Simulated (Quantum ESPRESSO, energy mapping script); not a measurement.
# MnSe: energy mapping under PBE+U (3 eV), QE, GBRV, part 2 of 2

Wanted: the magnetic order of MnSe, its couplings and an estimate of its ordering temperature, by PBE+U (3 eV), QE, GBRV.

PBE with U = 3 eV on Mn d, ortho-atomic projectors; plane waves, U on orthogonalised atomic orbitals unless named otherwise, collinear spin, no spin–orbit coupling.

So far. Step 10 (Order 9: parallel, cell E of 6 atoms): The run ends ferromagnetic. For each magnetic atom its energy differs from the parallel run of the first cell by -2.54 meV, an error that one common reference would have brought in. Step 11 (Uncompensated ++− start in cell E (6 atoms)): The run ends ferrimagnetic, 44.26 meV a magnetic atom below the parallel order of its cell.

The database entry behind the starting cell differs from later determinations by our own check (about 0.4 % short), so it need not match the best structure at ambient conditions.

## Step 12: Mapping onto a Heisenberg model

Each energy difference is a sum of couplings weighted by the pairs that the order reverses. A few near shells are fitted to the differences by least squares. Energies are those extrapolated to zero occupation width, not the free energies F.

The orders that converged (zero: parallel moments in the same cell):

```
                      order  atoms  energy (meV a magnetic atom)  moments (μB)  moments kept as typed  opposed neighbours at 3.85, 5.44, 6.66 Å
         parallel in cell A      4                          0.00          4.54                    yes                                   0, 0, 0
   compensated +− in cell A      4                        -65.08          4.43                    yes                                  6, 6, 12
         parallel in cell B      4                          0.00          4.54                    yes                                   0, 0, 0
   compensated +− in cell B      4                        -19.99          4.51                    yes                                  8, 0, 16
         parallel in cell C      6                          0.00          4.54                    yes                                   0, 0, 0
uncompensated ++− in cell C      6                        -31.91  4.47 to 4.50                    yes                            5.33, 1.33, 16
         parallel in cell D      6                          0.00          4.54                    yes                                   0, 0, 0
uncompensated ++− in cell D      6                        -53.44  4.41 to 4.48                    yes                                  4, 4, 12
         parallel in cell E      6                          0.00          4.54                    yes                                   0, 0, 0
uncompensated ++− in cell E      6                        -44.26  4.43 to 4.49                    yes                             6.67, 2.67, 8
```

Fitted to E = −Σ J e·e over ordered pairs of unit vectors (J > 0 favours parallel moments):

```
 pair  distance (Å)  neighbours  J (meV)
Mn–Mn          3.85          12   -0.844
Mn–Mn          5.44           6    -4.41
Mn–Mn          6.66          24   -0.300
```

Adding the shell at 7.69 Å gives -0.66, -4.3, -0.27 and -0.61 meV and a mean-field temperature of 144 K.

In mean field these couplings order at 205 K, at q = (0.50, 0.50, 0.50) in fractions of the conventional cell's reciprocal vectors, and give a Curie–Weiss temperature of -339 K.

## Step 13: Monte Carlo

Mean field ignores fluctuations and overstates the ordering temperature, so the model is also sampled. The heat capacity peaks where order sets in.

Classical unit spins with these couplings on 8×8×4 copies of a cell that holds the lowest order (512 spins), heat-bath sweeps, cooled from random directions, 1009 sweeps to settle and 3027 measured at each temperature, averaged over 4 runs.

```
T (K)  order along the lowest pattern  net moment  heat capacity (k_B a spin)
 24.6                            0.44        0.01                        0.99
 42.0                            0.43        0.01                        1.10
 68.2                            0.41        0.01                        1.20
 85.7                            0.38        0.01                        1.29
  103                            0.35        0.02                        1.44
  129                            0.29        0.02                        1.79
  138                            0.25        0.02                        1.91
  147                            0.22        0.02                        1.89
  164                            0.16        0.02                        1.24
  182                            0.12        0.02                        0.71
  208                            0.10        0.02                        0.39
  225                            0.08        0.02                        0.29
```

The smoothed heat capacity peaks at 140 K. The order column follows one pattern alone; equivalent domains or another pattern share the rest.

## Step 14: Beside the first set of runs

The first set of orders, under PBE+U (4 eV), QE, GBRV, took 38 min of CPU time summed over its finished orders (seed run apart), these 38 min.

```
                           quantity  this set  first set
                   J at 3.85 Å, meV    -0.844     -0.513
                   J at 5.44 Å, meV     -4.41      -3.00
                   J at 6.66 Å, meV    -0.300     -0.239
ordering temperature, mean field, K       205        139
 heat-capacity peak, Monte Carlo, K       140       95.7
```

The coupling that led in the first set goes from -3.00 to -4.41 meV.

## Step 15: Results

* lowest order tried: compensated +− in cell A
* largest fitted value, Mn–Mn at 5.44 Å: -4.41 meV
* ordering temperature, mean field: 205 K
* heat-capacity peak, Monte Carlo: 140 K

Of the orders tried, MnSe prefers the order “compensated +− in cell A” under PBE+U (3 eV), QE, GBRV, with 6 of 12 neighbours at 3.85 Å, 6 of 6 neighbours at 5.44 Å and 12 of 24 neighbours at 6.66 Å opposed. The coupling at 5.44 Å is 1.5 times that of the first set, at 1.0 times the CPU time. The largest fitted coupling is the Mn–Mn pair at 5.44 Å, antiferromagnetic at -4.4 meV, across a ligand at about 180°. The straight metal–ligand–metal path outweighs the right-angled one, the pattern expected of superexchange through one ligand p orbital, which these runs do not test. The orders also reverse pairs at 7.69 Å, which are not fitted, so the fitted values hold their part too. With 5 differences for 3 couplings the fit misses by 5.2 meV at most, which is not small: farther shells, terms beyond the Heisenberg form or the mesh can cause that. In the fitted orders moments change by up to 2.8 % against the parallel run of the same cell, so their size stays put. One more shell, at 7.69 Å, moves the mean-field temperature from 205 to 144 K, so the temperatures, and any agreement with experiment, hang on where the fit is cut. Monte Carlo puts the peak at 0.68 of the mean-field temperature, since mean field leaves out fluctuations. In tests on simple cubic and body-centred models such peaks lay 5 to 6 % under the bulk value. On cooling, the order along the one computed pattern stays at or under 0.47: the model settles in an equivalent domain, a degenerate mixture or another order. The parallel order holds 5 μB a magnetic atom, spin 2.5; the common factor (S+1)/S would raise the classical 140 K to 196 K, a correction that often overshoots. The classical value and the one scaled by (S+1)/S differ by a factor of 1.4, so closeness of either to the measured temperature is partly a matter of convention.

Computed beside measured:

```
                             quantity  measured  PBE+U (3 eV), QE, GBRV, Monte Carlo  PBE+U (3 eV), QE, GBRV, Monte Carlo × (S+1)/S
ordering temperature (spin model) (K)       130                         140 (+7.5 %)                                  196 (+50.4 %)
```

Measured values from arxiv:1410.6562 (2014).

Verdict: For the ordering temperature, of the levels listed nearest comes PBE+U (3 eV), QE, GBRV, Monte Carlo (+7.5 %, good agreement) and farthest PBE+U (3 eV), QE, GBRV, Monte Carlo × (S+1)/S (+50.4 %, a clear miss). A U picked for its result is no test. No cell relaxation is part of this session.

Measured cost of this study's runs, whether or not they are used above (Quantum ESPRESSO's pw.x, SCF, PBE+U, spin-polarised, MnSe, cutoff 612.3 eV), all on 4 MPI ranks of Arm Neoverse V2, shared host:

| atoms | k-mesh | runs | wall time |
| --- | --- | --- | --- |
| 2 | 7×7×7 | 1 | 5.7 s |
| 4 | 6×6×6 | 8 | 30 to 35 s each |
| 4 | 6×6×4 | 8 | 24 to 27 s each |
| 6 | 6×6×6 | 16 | 61 s to 1.8 min each |
| 6 | 6×6×3 | 8 | 41 to 57 s each |

[Logs and program files are shortened in this print: banners, set-up blocks, solver, clock and traceback lines can be left out without a mark of their own.]

[Logs are printed without paths, hosts, clocks, repeated set-up lines and the standing remarks that a program may print on its own settings, such as how far it seeks lower states.]

[Hosts, paths, dates, database ids (printed as entryN), source tags and the programs' standing remarks are cut or masked in the printed files.]

[Where a cell is said to come from a database of computed structures, the database is the Materials Project.]
